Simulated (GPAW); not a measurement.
# AgBr (Fm-3m): dielectric function, part 2 of 2

Wanted: the dielectric function of AgBr (Fm-3m), with cost.

GPAW 26.7.0; PBE and many-body steps on it, plane waves.

So far. Step 4 (ALDA response): The static value is 5.89. Step 5 (RPA response, local-field cutoff (10×10×10 mesh, 62 …): The static value is 5.73.

The database entry behind the starting cell differs from later determinations by our own check (about 0.6 % short of the room-temperature cell), so it need not match the best structure at ambient conditions.

### Step 7. RPA response, scissors (10×10×10 mesh, 62 bands, screening to 50 eV, broadening 0.2 eV)

Level of this step: linear response, RPA, on PBE, plane waves, PAW (GPAW).

run.py

```python
import json
import numpy as np
from gpaw.mpi import world
from gpaw.response.df import DielectricFunction

df = DielectricFunction('full.gpw',
    ecut=50,
    nbands=62,
    eta=0.2,
    frequencies={'type': 'nonlinear', 'domega0': 0.05, 'omega2': 10.0},
    intraband=False,
    eshift=1.5,
    txt='df.txt')
res = {'optical': {}, 'eels': []}
for d in 'x':
    y0, y = df.get_dielectric_function(direction=d, xc='RPA', filename=None)
    res['optical'][d] = [y0.real, y0.imag, y.real, y.imag]
res['w'] = df.get_frequencies()
for q_c in []:
    res['eels'].append(df.get_eels_spectrum(q_c=q_c, xc='RPA', filename=None))

if world.rank == 0:
    with open('result.json', 'w') as f:
        json.dump(res, f, default=lambda x: x.tolist())
```

Started as:

```console
mpirun -n 8 gpaw python run.py
```

Numbers of over 12 decimals in the logs are rounded to 6 here.

Output:

```text
Using integrator: PointIntegrator
NonLinearFrequencyDescriptor(from 0.000 to 111.651 eV, 398 points)
Nonperiodic BCs:  [False False False]
Using integrator: PointIntegrator
NonLinearFrequencyDescriptor(from 0.000 to 111.651 eV, 398 points)
Nonperiodic BCs:  [False False False]

Calculating chi0 body with:
    Ground state adapter containing:
    Number of spins: 1
    Number of kpoints: 1000
    Number of irreducible kpoints: 47
    Number of completely occupied states: 12
    Number of partially occupied states: 12
    Occupied states memory: 1.46484375 M / cpu

[...]
Ground state adapter containing:
    Number of spins: 1
    Number of kpoints: 1000
    Number of irreducible kpoints: 47
    Number of completely occupied states: 12
    Number of partially occupied states: 12
    Occupied states memory: 1.46484375 M / cpu

    Linear response parametrization:
    Number of frequency points: 398
    Planewave cutoff: 50.0
    Number of bands: 62
    Number of planewaves: 27
    Broadening (eta): 0.2
Integrating chi0 head and wings.

Symmetries of q_c:
    Direct symmetries (Uq -> q): 48
    Indirect symmetries (TUq -> q): 0
In total 48 allowed symmetries.

  [... matrices ...]
47 groups of equivalent kpoints. 95.3% reduction.

Integral kind: spectral function wings
```

Wall time 4.8 s (8 MPI ranks of Arm Neoverse V1, shared host); peak memory 2 GiB; 38 s of CPU time.

Numbers from this step:

```yaml
eps_at_zero_frequency: 4.783
the_same_without_local_fields: 5.111
```

The static value is 4.78.

RPA, broadening 0.2 eV. ε₂ against photon energy; read off at these points:

```csv
photon energy (eV),"xx, no local fields","xx, local fields"
0.0,0,0
1.0,0.0359,0.0340
2.0,0.0869,0.0828
3.0,0.196,0.189
4.0,0.906,0.901
5.0,4.15,4.16
6.0,9.93,9.44
7.0,5.04,4.74
8.0,4.01,3.57
9.0,4.64,3.85
9.4,4.77,3.94
10.0,4.21,3.34
11.0,3.78,2.89
12.0,3.32,2.70
13.0,2.47,2.10
14.0,1.51,1.68
15.0,1.02,1.04
16.0,0.968,0.867
17.0,1.01,0.849
18.0,0.920,0.730
19.0,0.911,0.656
20.0,0.870,0.618
21.0,0.726,0.737
22.0,0.565,0.713
23.0,0.430,0.545
24.0,0.406,0.439
25.0,0.386,0.430
26.0,0.385,0.454
27.0,0.322,0.376
28.0,0.296,0.350
29.0,0.301,0.429
30.0,0.289,0.382
31.0,0.253,0.357
32.0,0.253,0.331
33.0,0.229,0.260
34.0,0.201,0.224
35.0,0.182,0.208
36.0,0.161,0.195
37.0,0.121,0.137
38.0,0.114,0.136
39.0,0.114,0.126
```

### Step 8. RPA response, q off the mesh (10×10×10 mesh, 62 bands, screening to 30 eV, broadening 0.2 eV)

Edit run.py of step 7 so:

```diff
@@ -6,3 +6,3 @@
 df = DielectricFunction('full.gpw',
-    ecut=50,
+    ecut=30,
     nbands=62,
@@ -11,3 +11,2 @@
     intraband=False,
-    eshift=1.5,
     txt='df.txt')
@@ -18,3 +17,3 @@
 res['w'] = df.get_frequencies()
-for q_c in []:
+for q_c in [[0.137, 0, 0]]:
     res['eels'].append(df.get_eels_spectrum(q_c=q_c, xc='RPA', filename=None))
```

Started as:

```console
mpirun -n 8 gpaw python run.py
```

Output:

```text
Using integrator: PointIntegrator
NonLinearFrequencyDescriptor(from 0.000 to 111.651 eV, 398 points)
Nonperiodic BCs:  [False False False]
Using integrator: PointIntegrator
NonLinearFrequencyDescriptor(from 0.000 to 111.651 eV, 398 points)
Nonperiodic BCs:  [False False False]

Calculating chi0 body with:
    Ground state adapter containing:
    Number of spins: 1
    Number of kpoints: 1000
    Number of irreducible kpoints: 47
    Number of completely occupied states: 12
    Number of partially occupied states: 12
    Occupied states memory: 1.46484375 M / cpu

[...]
Number of frequency points: 398
    Planewave cutoff: 30.0
    Number of bands: 62
    Number of planewaves: 15
    Broadening (eta): 0.2
    comm.size: 8
    kncomm.size: 8
    blockcomm.size: 1

    Memory estimate of potentially large arrays:
        chi0_wGG: 1.366425 M / cpu
Integrating chi0 body.

Symmetries of q_c:
    Direct symmetries (Uq -> q): 6
    Indirect symmetries (TUq -> q): 0
In total 6 allowed symmetries.

  [... matrices ...]
220 groups of equivalent kpoints. 78.0% reduction.

Integral kind: spectral function

--- the script ended with ---
ValueError: Requested k-point is not on the grid. Please check that your q-points of interest are commensurate with the k-point grid.
```

Wall time 15 s (8 MPI ranks); peak memory 2 GiB.

The run stopped with an error after 15 s.

The program's words: ValueError: Requested k-point is not on the grid. Please check that your q-points of interest are commensurate with the k-point grid.

The fault put into this input: q off the mesh.

### Step 9. The runs together

Times are wall times on 8 MPI ranks of Arm Neoverse V1, shared host, good to a factor of about two.

```csv
run,ε(0),without local fields,time
RPA response,5.78,6.20,14 s
ALDA response,5.89,6.20,6.7 s
"RPA response, local-field cutoff (10×10×10 mesh, 62 bands, screening to 100 eV, broadening 0.2 eV)",5.73,6.20,9.1 s
"RPA response, fewer bands (10×10×10 mesh, 14 bands, screening to 50 eV, broadening 0.2 eV)",4.85,4.99,4.5 s
"RPA response, scissors (10×10×10 mesh, 62 bands, screening to 50 eV, broadening 0.2 eV)",4.78,5.11,4.8 s
```

### Step 10. Results

```yaml
rpa_response: ε(0) 5.78
alda_response: ε(0) 5.89
rpa_response_local_field_cutoff_10x10x10_mesh_62_bands_screening_to_100_ev_broadening_0p2_ev: ε(0) 5.73
rpa_response_fewer_bands_10x10x10_mesh_14_bands_screening_to_50_ev_broadening_0p2_ev: ε(0) 4.85
rpa_response_scissors_10x10x10_mesh_62_bands_screening_to_50_ev_broadening_0p2_ev: ε(0) 4.78
```

In the optical limit the electronic ε(0) is 5.78, against 6.20 without local fields. ALDA response: ε(0) = 5.89. RPA response, local-field cutoff (10×10×10 mesh, 62 bands, screening to 100 eV, broadening 0.2 eV): ε(0) = 5.73. RPA response, fewer bands (10×10×10 mesh, 14 bands, screening to 50 eV, broadening 0.2 eV): ε(0) = 4.85. RPA response, scissors (10×10×10 mesh, 62 bands, screening to 50 eV, broadening 0.2 eV): ε(0) = 4.78. ε(0) converges slowly with a Γ-centred mesh, and this one is not shown settled. Unless a shift is named, the levels are those of the density functional, and only a kernel with a long-range part can bind an exciton.

[Paths, hosts, dates, memory and timing lines, banners, echoed tables and standing remarks are left out of the program output.]

[Logs are printed without paths, hosts, clocks, repeated set-up lines and the standing remarks that a program may print on its own settings, such as how far it seeks lower states.]

[Runs of the session that timed out or met a known fault of the program may be left out.]

[Hosts, paths, dates, database ids (printed as entryN), source tags and the programs' standing remarks are cut or masked in the printed files.]
